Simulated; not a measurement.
# GaP (F-43m): modes against uniaxial strain along [001], part 2 of 3

Aim: how do the optical modes of GaP (F-43m) shift and split under this strain?

DFT PBE, scalar-relativistic, plane waves, PAW; PAW set soft_1.

So far, gap on the k-mesh (eV): step 2 (relaxation) 1.58; step 3 (tight relaxation) 1.58.

### Step 4. Modes at rest

The modes at rest are the reference of the series, and the response to a field gives the dielectric tensor and the Born charges.

File input.yaml:

```yaml
crystal:
  lattice:
    - [0.0, 2.7532599356, 2.7532599356]
    - [2.7532599356, 0.0, 2.7532599356]
    - [2.7532599356, 2.7532599356, 0.0]
  atoms:
    - { symbol: P, position: [0.75, 0.75, 0.75] }
    - { symbol: Ga, position: [0.0, 0.0, 0.0] }
kpoints:
  mp_grid: { grid: [12, 12, 12] }
hamiltonian:
  xc: pbe
  pseudopotentials: { kind: paw, paw: { folder: soft_1 } }
scf:
  occupations: { method: fixed }
output:
  eigenvalues: true
phonons:
  method: dfpt
  dielectric: true
  rigid_motions: translations
```

Started as:

```console
dft run input.yaml --threads 4 --pin off --max-ram 10240MiB --backend cpu --events-out ev --progress --plain --runs-dir out
```

Numbers of over 12 decimals in the logs are rounded to 6 here.

What it wrote:

```text
[...]
Crystal: 2 atoms, lattice volume = 41.742 Å³
Basis set: ecut = 420 eV, 869 PW (Γ), exchange–correlation on 54×54×54 points (8 copies of the dense FFT grid, shifted against one another)
Bands: 13, of which v1, the nominal top of the filled ones, is band 9 counted from 1 (8 counted from 0)
Symmetry: 24 space group operations
k-points: 280 of 1728 (irreducible under 4 space group operations, time reversal used)
[...]
SCF iter   1: F=—  HF=-4539.704165 eV  |F-HF|=—  |Δ(HF+E_count)|=         —  Δρ=4.52e-2  dr2=6.80e-1  ethr=3.10e-3  ⟨swp⟩=5.0  Hψ=19636  notcnv=0  defer=522
[...]
SCF iter   8: F=-4539.564940 eV  HF=-4539.564940 eV  |F-HF|=3.46e-11  |Δ(HF+E_count)|=   2.25e-8  Δρ=2.38e-7  dr2=1.51e-11  ethr=1.00e-12  ⟨swp⟩=8.1  Hψ=29058  notcnv=0
SCF 1 converged in 8 iterations: F = -4539.564940 eV  dr2 = 1.51e-11
[...]
NSCF: frozen V_eff on 1 k-points
DFPT response loops at Γ: preconditioner auto → none (the input reference at scf.mixing.eps_inf says where Resta's filter doesn't serve); β = 0.50; Broyden in place of MSR1
── the response to a field inside a basis, on 12×12×12 k-points: an SCF that follows is theirs, and a resumed run solves both again ──
Bands: 10, of which v1, the nominal top of the filled ones, is band 9 counted from 1 (8 counted from 0)
k-points: 182 of 1728 (irreducible under 6 space group operations, time reversal used)
[...]
Eigensolver: Dense (182 Hₖ)
SCF iter   1: F=—  HF=-4539.564149 eV  |F-HF|=—  |Δ(HF+E_count)|=         —  Δρ=2.01e-4  dr2=6.57e-6  ethr=1.00e-1
[...]
SCF iter   4: F=-4539.564148 eV  HF=-4539.564148 eV  |F-HF|=7.00e-9  |Δ(HF+E_count)|=   7.72e-7  Δρ=5.84e-6  dr2=1.10e-8  ethr=3.43e-9
SCF 1 converged in 4 iterations: F = -4539.564148 eV  dr2 = 1.10e-8
[...]
WARN: field response: ε∞ stands inside a basis, on 12×12×12 points; the force constants stand on the 12×12×12 k-mesh, whose period is 12.45 times the interband length at k = (0.0000, 0.0000, 0.0000), direct gap 1.578 eV, under 14: take them and everything formed from them as unconverged, and compare with a denser kpoints.mp_grid
SCF converged after 8 iterations
Free energy (F): -4539.564940 eV
[...]
Internal energy: -4539.564940 eV  (E = F + TS)
E sigma→0 (E₀):  -4539.564940 eV
Fermi energy:    6.690324 eV
[...]
--- Band table (eV; the first three rows and the last of 280) ---
  k-point 0: bands = [... 5 lower, -5.5743, 6.6903, 6.6903, 6.6903, 8.2684, 10.5840, 10.5840, 10.5840]
  k-point 1: bands = [... 5 lower, -5.4873, 5.7805, 6.5856, 6.5856, 8.8024, 10.7467, 10.7467, 10.7569]
  k-point 2: bands = [... 5 lower, -5.2323, 4.3270, 6.3369, 6.3369, 8.9688, 11.1127, 11.1127, 11.6106]
  k-point 279: bands = [... 5 lower, -2.6672, 0.2760, 3.2593, 3.4170, 11.3850, 11.4205, 12.7038, 12.8426]
--- Phonons (Γ-DFPT): 2 representative perturbations + reference, on 280 of 1728 k-points (Σ response iterations 6) ---
  k mesh reduced under 4 symmetry operations, with k and −k counted as one. Each operation leaves every solved perturbation unchanged. A smaller set is not considered because the run solves the response to a homogeneous field
  ASR residual: 1.269e-4 → 0.000e0 eV/Å²; symmetrization residual: 4.397e-7 eV/Å²
  ASR residual per site (eV/Å²): 7.87e-5 1.27e-4
  Γ frequencies (cm⁻¹): 0.00 0.00 0.00 344.61 344.61 344.61
  ε∞ (high-frequency dielectric tensor):
       10.618982    -0.000000     0.000000
       -0.000000    10.618982     0.000000
        0.000000     0.000000    10.618982
  ε⁰ (static dielectric tensor: ions relaxed, cell fixed):
       12.851506    -0.000000    -0.000000
       -0.000000    12.851506    -0.000000
       -0.000000    -0.000000    12.851506
  ε⁰ − ε∞ (ionic part):
        2.232523    -0.000000    -0.000000
       -0.000000     2.232523    -0.000000
       -0.000000    -0.000000     2.232523
  softest optical mode at Γ: 344.61 cm⁻¹; the repairs (sum rule, projections) moved no ω² at Γ by more than (0.85 cm⁻¹)²
  Born effective charges Z* (e; rows j = field, columns β = displacement):
    site 0:
        -2.19621    0.00000    0.00000
        -0.00000   -2.19621   -0.00000
         0.00000   -0.00000   -2.19621
    site 1:
         2.19621   -0.00000   -0.00000
         0.00000    2.19621    0.00000
        -0.00000    0.00000    2.19621
  Z* charge neutrality: 3.326e-4 e pre-enforcement
  solved inside a basis spanned on kpoints, on 12×12×12 k-points, its susceptibility summed on 16×16×16: ε∞ is read to err by 3.2e-2, Z* by 1.4e-2 e (field_mesh: kpoints solves on kpoints); Z* is corrected for what the basis lacks
  optical modes at Γ without the LO–TO term, one row a degenerate level:
      ω (cm⁻¹)  modes    IR ((D/Å)²/amu)
        344.61      3            15.5660
  optical modes at Γ + LO–TO along q̂ = [1.0000, 0.0000, 0.0000]:
      ω (cm⁻¹)  modes    IR ((D/Å)²/amu)
        344.61      2            10.3773
        379.10      1             5.1887
  optical modes at Γ + LO–TO along q̂ = [0.0000, 1.0000, 0.0000]:
      ω (cm⁻¹)  modes    IR ((D/Å)²/amu)
        344.61      2            10.3773
        379.10      1             5.1887
  optical modes at Γ + LO–TO along q̂ = [0.0000, 0.0000, 1.0000]:
      ω (cm⁻¹)  modes    IR ((D/Å)²/amu)
        344.61      2            10.3773
        379.10      1             5.1887
```

It took 32 s on 4 threads of Arm Neoverse V1, shared host; peak memory 0.82 GiB.

Reading the cycles: dr2 is the Hartree energy of the density residual (eV), the measure of convergence; HF is the Harris–Foulkes estimate of the energy, which meets the free energy F at convergence.

This step gave:

| Quantity | Value |
| --- | --- |
| sum-rule residual before enforcement | 1.27e-4 eV/Å² |
| miss of the charge sum rule | 3.33e-4 e |
| estimated error of the dielectric tensor | 0.03191 |
| estimated error of the Born charges | 0.01382 e |
| point group | -43m |
| highest optical mode at the zone centre (no LO-TO term) | 344.6 cm⁻¹ |
| lowest optical zone-centre mode | 344.6 cm⁻¹ |
| mean high-frequency dielectric constant | 10.62 |
| largest Born charge (third of the trace) | -2.196 e |
| mean static dielectric constant | 12.85 |
| top of the zone-centre spectrum with the field | 379.1 cm⁻¹ |

Without the LO-TO term. Patterns of degenerate modes are one choice out of their space. Modes at Γ, with each element's share of the kinetic energy:

```tsv
mode	frequency (cm⁻¹)	symmetry	P %	Ga %
1	0.0	acoustic	31	69
2	0.0	acoustic	31	69
3	0.0	acoustic	31	69
4	344.6	T2	69	31
5	344.6	T2	69	31
6	344.6	T2	69	31
```

Displacements in mode 5 (344.6 cm⁻¹), the largest set to 1:
```
P1   0.00  1.00  0.00
Ga2  0.00 -0.44  0.00
```

Optical modes at the zone centre, without and with the macroscopic field of the longitudinal modes; each column is sorted by frequency, so a row need not hold one and the same mode. Modes with and without the field, by row:

```tsv
rank among optical modes	no field (cm⁻¹)	q along (1, 0, 0) (cm⁻¹)
1	344.6	344.6
2	344.6	344.6
3	344.6	379.1
```

Born charge (rows field, columns displacement) (e), principal values of the symmetric part by kind of site:

```tsv
atom	atoms with these values	low	middle	high	mean
P1	1	-2.20	-2.20	-2.20	-2.20
Ga2	1	2.20	2.20	2.20	2.20
```

In full for Ga2:

```
2.20 0.00 0.00
0.00 2.20 0.00
0.00 0.00 2.20
```

High-frequency dielectric tensor:

```
10.62  0.00  0.00
 0.00 10.62  0.00
 0.00  0.00 10.62
```

Static dielectric tensor (ions relaxed, fixed cell):

```
12.85  0.00  0.00
 0.00 12.85  0.00
 0.00  0.00 12.85
```

Transverse modes. Infrared lines, with heights relative to the strongest:

```tsv
position (cm⁻¹)	label	relative intensity
345	T2	100
```

Before it was imposed, the acoustic sum rule was missed by 1.3e-4 eV/Å² and the charge sum rule by 3.3e-4 e. Small misses are needed for a sound result but don't prove that mesh and cutoff are converged. The lowest optical mode is real, 345 cm⁻¹.

The log warns of the k mesh: “the force constants stand on the 12×12×12 k-mesh, whose period is 12.45 times the interband length at k = (0.0000, 0.0000, 0.0000), direct gap 1.578 eV, under 14: take them and everything formed from them as unconverged”. So the frequencies of this run count as unconverged too.

### Step 5. A member of the series: uniaxial strain of +4 % along [001]

The cell takes a uniaxial strain of +4 % along [001]. The strained length and the angles are held, while the rest of the cell and the atoms relax.

input.yaml, the sections that differ from step 4:

```yaml
crystal:
  lattice:
    - [0.0, 2.7303771464, 2.8633903332]
    - [2.7303771464, 0.0, 2.8633903332]
    - [2.7303771464, 2.7303771464, 0.0]
  atoms:
    - { symbol: P, position: [0.75, 0.75, 0.75] }
    - { symbol: Ga, position: [0.0, 0.0, 0.0] }
  conventional_axes: [[-1, 1, 1], [1, -1, 1], [1, 1, -1]]
output:
  forces: true
  stress: true
  eigenvalues: true
relax:
  adjacent_minimum: "off"
  f_tol: 0.001
  max_steps: 60
  cell: { stress_tol: 0.01, fix: [c, angles] }
# kpoints, hamiltonian, scf: as in step 4
# phonons: removed
```

What it wrote:

```text
[...]
Crystal: 2 atoms, lattice volume = 42.693 Å³
Basis set: ecut = 420 eV, 853 PW (Γ), exchange–correlation on 54×54×54 points (8 copies of the dense FFT grid, shifted against one another)
Bands: 13, of which v1, the nominal top of the filled ones, is band 9 counted from 1 (8 counted from 0)
Symmetry: 8 space group operations
[...]
k-points: 163 of 1728 (time reversal used)
[...]
k-point 162: bands = [... 5 lower, -3.0442, -0.2528, 4.1902, 4.1902, 8.4628, 8.6570, 16.7117, 16.7117]
--- Relaxed structure (3 steps of the walk, 3 accepted, 1 SCFs on fresh bases) ---
[...]
cell:  # Å, volume = 42.4738 Å³
    - [0, 2.723360, 2.8633903332]
    - [2.723360, 0, 2.8633903332]
    - [2.723360, 2.723360, 0]
  atoms:
    - { symbol: P, position: [0.75, 0.75, 0.750000] }
    - { symbol: Ga, position: [0, 0, 0] }
[key lines of the parts left out:]
SCF converged after 7 iterations
Free energy (F): -4539.545001 eV
Fermi energy:    6.578810 eV
P = ⅓ Tr σ = -1.3120 GPa (-13.120 kbar)
```

Run time: 9.9 s. Hardware: 4 threads; peak memory 0.43 GiB; 38 s of CPU time.

Relaxation path:

```tsv
step	energy less that of the first step (eV)	largest force component (eV/Å)	pressure (GPa)	volume (Å³)
1	0.0000	0.0000	-1.67	42.69
2	-0.0003	0.0000	-1.39	42.52
3	-0.0003	0.0000	-1.31	42.47
4*	-0.0003	0.0000	-1.31	42.47
```

Relaxation steps marked * repeat the geometry before them on a plane-wave basis chosen anew for their cell, so energy and pressure can jump there.

The run keeps the 8 symmetry operations that it works with, so distortions that break them were not tested.

```tsv
conventional cell, symmetrised	before	after	change
a (Å)	3.861	3.851	-0.3 %
b (Å)	3.861	3.851	-0.3 %
c (Å)	5.727	5.727	+0.0 %
volume (Å³/atom)	21.35	21.24	-0.5 %
```

Final coordinates:

```
P Ga
1.0
     0.00000    2.72336    2.86339
     2.72336    0.00000    2.86339
     2.72336    2.72336    0.00000
P Ga
1 1
Direct
  0.75000 0.75000 0.75000
  0.00000 0.00000 0.00000
```

This step gave:

```
pressure          : -1.312 GPa
gap on the k-mesh : 1.318 eV
volume per atom   : 21.24 Å³
```

The forces vanish by symmetry.

The cell shrank by 0.5 % in volume.

### Step 6. Zone-centre modes of the member: uniaxial strain of +4 % along [001]

The zone-centre modes follow for uniaxial strain of +4 % along [001], with the response to a field.

input.yaml, the sections that differ from step 5:

```yaml
crystal:
  lattice:
    - [0.0, 2.7233599547, 2.8633903332]
    - [2.7233599547, 0.0, 2.8633903332]
    - [2.7233599547, 2.7233599547, 0.0]
  atoms:
    - { symbol: P, position: [0.75, 0.75, 0.75] }
    - { symbol: Ga, position: [0.0, 0.0, 0.0] }
output:
  eigenvalues: true
phonons:
  method: dfpt
  dielectric: true
  rigid_motions: translations
# kpoints, hamiltonian, scf: as in step 5
# relax: removed
```

What it wrote:

```text
[...]
Crystal: 2 atoms, lattice volume = 42.474 Å³
Basis set: ecut = 420 eV, 837 PW (Γ), exchange–correlation on 54×54×54 points (8 copies of the dense FFT grid, shifted against one another)
Bands: 13, of which v1, the nominal top of the filled ones, is band 9 counted from 1 (8 counted from 0)
Symmetry: 8 space group operations
k-points: 868 of 1728 (irreducible under 1 space group operation, time reversal used)
[...]
SCF iter   1: F=—  HF=-4539.680476 eV  |F-HF|=—  |Δ(HF+E_count)|=         —  Δρ=4.46e-2  dr2=6.70e-1  ethr=3.10e-3  ⟨swp⟩=5.0  Hψ=60511  notcnv=0  defer=1703
[...]
SCF iter   8: F=-4539.545001 eV  HF=-4539.545001 eV  |F-HF|=4.91e-11  |Δ(HF+E_count)|=   2.45e-8  Δρ=2.61e-7  dr2=2.07e-11  ethr=1.00e-12  ⟨swp⟩=8.1  Hψ=90326  notcnv=0
SCF 1 converged in 8 iterations: F = -4539.545001 eV  dr2 = 2.07e-11
[...]
Bands: 10, of which v1, the nominal top of the filled ones, is band 9 counted from 1 (8 counted from 0)
k-points: 735
[...]
Eigensolver: Dense (735 Hₖ)
SCF iter   1: F=—  HF=-4539.544547 eV  |F-HF|=—  |Δ(HF+E_count)|=         —  Δρ=1.99e-4  dr2=6.54e-6  ethr=1.00e-1
[...]
SCF iter   4: F=-4539.544547 eV  HF=-4539.544547 eV  |F-HF|=7.86e-9  |Δ(HF+E_count)|=   7.54e-7  Δρ=5.87e-6  dr2=1.20e-8  ethr=3.32e-9
SCF 1 converged in 4 iterations: F = -4539.544547 eV  dr2 = 1.20e-8
[...]
SCF converged after 8 iterations
Free energy (F): -4539.545001 eV
[...]
Internal energy: -4539.545001 eV  (E = F + TS)
E sigma→0 (E₀):  -4539.545001 eV
Fermi energy:    6.578807 eV
[...]
--- Band table (eV; the first three rows and the last of 868) ---
  k-point 0: bands = [... 5 lower, -5.6543, 6.2845, 6.5788, 6.5788, 7.8964, 10.3556, 10.3556, 10.4679]
  k-point 1: bands = [... 5 lower, -5.5692, 5.5431, 6.2894, 6.4869, 8.4609, 10.4525, 10.5169, 10.6763]
  k-point 2: bands = [... 5 lower, -5.3201, 4.1240, 6.0121, 6.2682, 8.6637, 10.8559, 10.8970, 11.3996]
  k-point 867: bands = [... 5 lower, -3.7401, 0.1207, 5.2322, 5.6380, 7.9618, 11.0909, 11.3896, 14.6815]
[...]
k mesh reduced under 1 symmetry operation, with k and −k counted as one. Each operation leaves every solved perturbation unchanged. A smaller set is not considered because the run solves the response to a homogeneous field
  ASR residual: 1.852e-4 → 0.000e0 eV/Å²; symmetrization residual: 3.455e-6 eV/Å²
  ASR residual per site (eV/Å²): 6.09e-5 1.85e-4
  Γ frequencies (cm⁻¹): 0.00 0.00 0.00 336.05 336.05 336.25
  ε∞ (high-frequency dielectric tensor):
       10.748158     0.000000     0.000000
        0.000000    10.748158     0.000000
        0.000000     0.000000    11.192037
  ε⁰ (static dielectric tensor: ions relaxed, cell fixed):
       12.972845     0.000000    -0.000000
        0.000000    12.972845     0.000000
       -0.000000     0.000000    13.916729
  ε⁰ − ε∞ (ionic part):
        2.224687     0.000000    -0.000000
        0.000000     2.224687     0.000000
       -0.000000     0.000000     2.724692
[...]
Born effective charges Z* (e; rows j = field, columns β = displacement):
    site 0:
        -2.15655    0.00000   -0.00000
         0.00000   -2.15655   -0.00000
         0.00000   -0.00000   -2.38809
    site 1:
         2.15655    0.00000    0.00000
         0.00000    2.15655    0.00000
        -0.00000    0.00000    2.38809
  Z* charge neutrality: 2.024e-3 e pre-enforcement
  solved inside a basis spanned on kpoints, on 14×14×14 k-points transformed towards the longest dipole: ε∞ is read to err by 3.1e-2, Z* by 1.5e-2 e (field_mesh: kpoints solves on kpoints); Z* is corrected for what the basis lacks
  optical modes at Γ without the LO–TO term, one row a degenerate level:
      ω (cm⁻¹)  modes    IR ((D/Å)²/amu)
        336.05      2            10.0059
        336.25      1             6.1349
  optical modes at Γ + LO–TO along q̂ = [1.0000, 0.0000, 0.0000]:
      ω (cm⁻¹)  modes    IR ((D/Å)²/amu)
        336.05      1             5.0030
        336.25      1             6.1349
        369.19      1             5.0030
  optical modes at Γ + LO–TO along q̂ = [0.0000, 1.0000, 0.0000]:
      ω (cm⁻¹)  modes    IR ((D/Å)²/amu)
        336.05      1             5.0030
        336.25      1             6.1349
        369.19      1             5.0030
  optical modes at Γ + LO–TO along q̂ = [0.0000, 0.0000, 1.0000]:
      ω (cm⁻¹)  modes    IR ((D/Å)²/amu)
        336.05      2            10.0059
        374.96      1             6.1349
```

The job ended after 2.1 min (4 threads; peak memory 2 GiB; 7.9 min of CPU time).

Numbers from this step:

- sum-rule residual before enforcement: 1.85e-4 eV/Å²
- miss of the charge sum rule: 0.002024 e
- estimated error of the dielectric tensor: 0.03103
- estimated error of the Born charges: 0.01507 e
- point group: -42m
- highest optical mode at the zone centre (no LO-TO term): 336.2 cm⁻¹
- lowest optical zone-centre mode: 336.1 cm⁻¹
- mean high-frequency dielectric constant: 10.90
- largest Born charge (third of the trace): -2.234 e
- mean static dielectric constant: 13.29
- top of the zone-centre spectrum with the field: 375.0 cm⁻¹

Without the LO-TO term. Patterns of degenerate modes are one choice out of their space. Modes at Γ, with each element's share of the kinetic energy:

```tsv
mode	frequency (cm⁻¹)	symmetry	P %	Ga %
1	0.0	acoustic	31	69
2	0.0	acoustic	31	69
3	0.0	acoustic	31	69
4	336.1	E	69	31
5	336.1	E	69	31
6	336.2	B2	69	31
```

Transverse modes. Lines of the infrared spectrum (strongest = 100):

```tsv
position (cm⁻¹)	lines merged	relative intensity
336	2	100
```

Without the LO-TO term the lowest optical mode is real, 336 cm⁻¹, and the highest lies at 336.2 cm⁻¹.

The log warns of the k mesh: “the force constants stand on the 12×12×12 k-mesh, whose period is 11.57 times the interband length at k = (0.0000, 0.0000, 0.0000), direct gap 1.318 eV, under 14: take them and everything formed from them as unconverged”. So the frequencies of this run count as unconverged too.

### Step 7. Relaxation of a member: uniaxial strain of -4 % along [001]

The cell takes a uniaxial strain of -4 % along [001]. The strained length and the angles are held, while the rest of the cell and the atoms relax.

input.yaml, the sections that differ from step 6:

```yaml
crystal:
  lattice:
    - [0.0, 2.779120848, 2.643129538]
    - [2.779120848, 0.0, 2.643129538]
    - [2.779120848, 2.779120848, 0.0]
  atoms:
    - { symbol: P, position: [0.75, 0.75, 0.75] }
    - { symbol: Ga, position: [0.0, 0.0, 0.0] }
  conventional_axes: [[-1, 1, 1], [1, -1, 1], [1, 1, -1]]
output:
  forces: true
  stress: true
  eigenvalues: true
relax:
  adjacent_minimum: "off"
  f_tol: 0.001
  max_steps: 60
  cell: { stress_tol: 0.01, fix: [c, angles] }
# kpoints, hamiltonian, scf: as in step 6
# phonons: removed
```

What it wrote:

```text
[...]
Crystal: 2 atoms, lattice volume = 40.828 Å³
Basis set: ecut = 420 eV, 821 PW (Γ), exchange–correlation on 54×54×54 points (8 copies of the dense FFT grid, shifted against one another)
Bands: 13, of which v1, the nominal top of the filled ones, is band 9 counted from 1 (8 counted from 0)
Symmetry: 8 space group operations
[...]
k-points: 163 of 1728 (time reversal used)
[...]
k-point 162: bands = [... 5 lower, -2.4445, 0.4383, 4.0205, 4.0205, 8.3432, 8.3888, 17.3257, 17.3257]
--- Relaxed structure (3 steps of the walk, 3 accepted, 1 SCFs on fresh bases) ---
[...]
cell:  # Å, volume = 41.0995 Å³
    - [0, 2.788331, 2.643129538]
    - [2.788331, 0, 2.643129538]
    - [2.788331, 2.788331, 0]
  atoms:
    - { symbol: P, position: [0.75, 0.75, 0.750000] }
    - { symbol: Ga, position: [0, 0, 0] }
[key lines of the parts left out:]
SCF converged after 6 iterations
Free energy (F): -4539.545763 eV
Fermi energy:    7.062788 eV
P = ⅓ Tr σ = 1.1800 GPa (11.800 kbar)
```

The job ended after 9.3 s (4 threads; peak memory 0.43 GiB).

The steps of the relaxation:

```tsv
step	energy less that of the first step (eV)	largest force component (eV/Å)	pressure (GPa)	volume (Å³)
1	0.0000	0.0000	1.74	40.83
2	-0.0004	0.0000	1.35	41.02
3	-0.0005	0.0000	1.18	41.10
4*	-0.0005	0.0000	1.18	41.10
```

Relaxation steps marked * repeat the geometry before them on a plane-wave basis chosen anew for their cell, so energy and pressure can jump there.

The run keeps the 8 symmetry operations that it works with, so distortions that break them were not tested.

```tsv
conventional cell, symmetrised	before	after	change
a (Å)	3.930	3.943	+0.3 %
b (Å)	3.930	3.943	+0.3 %
c (Å)	5.286	5.286	-0.0 %
volume (Å³/atom)	20.41	20.55	+0.7 %
```

Final coordinates:

```cif
data_structure
_symmetry_space_group_name_H-M 'P 1'
_symmetry_Int_Tables_number 1
_cell_length_a 3.8420
_cell_length_b 3.8420
_cell_length_c 3.9433
_cell_angle_alpha 59.124
_cell_angle_beta 59.124
_cell_angle_gamma 61.752
_cell_volume 41.10
loop_
_atom_site_label
_atom_site_type_symbol
_atom_site_fract_x
_atom_site_fract_y
_atom_site_fract_z
_atom_site_occupancy
P1 P 0.75000 0.75000 0.75000 1
Ga2 Ga 0.00000 0.00000 0.00000 1
```

Numbers from this step:

| Item | Value |
| --- | --- |
| pressure | 1.180 GPa |
| gap on the k-mesh | 1.128 eV |
| volume per atom | 20.55 Å³ |

The forces vanish by symmetry.

Between step 5 and this run (strain -4 %) the value for the gap on the k-mesh moves from 1.32 eV to 1.13 eV.

(Part 2 of 3 ends here.)

[Logs are printed without paths, hosts, clocks, repeated set-up lines and the standing remarks that a program may print on its own settings, such as how far it seeks lower states.]

[Hosts, paths, dates, database ids (printed as entryN), source tags and the programs' standing remarks are cut or masked in the printed files.]
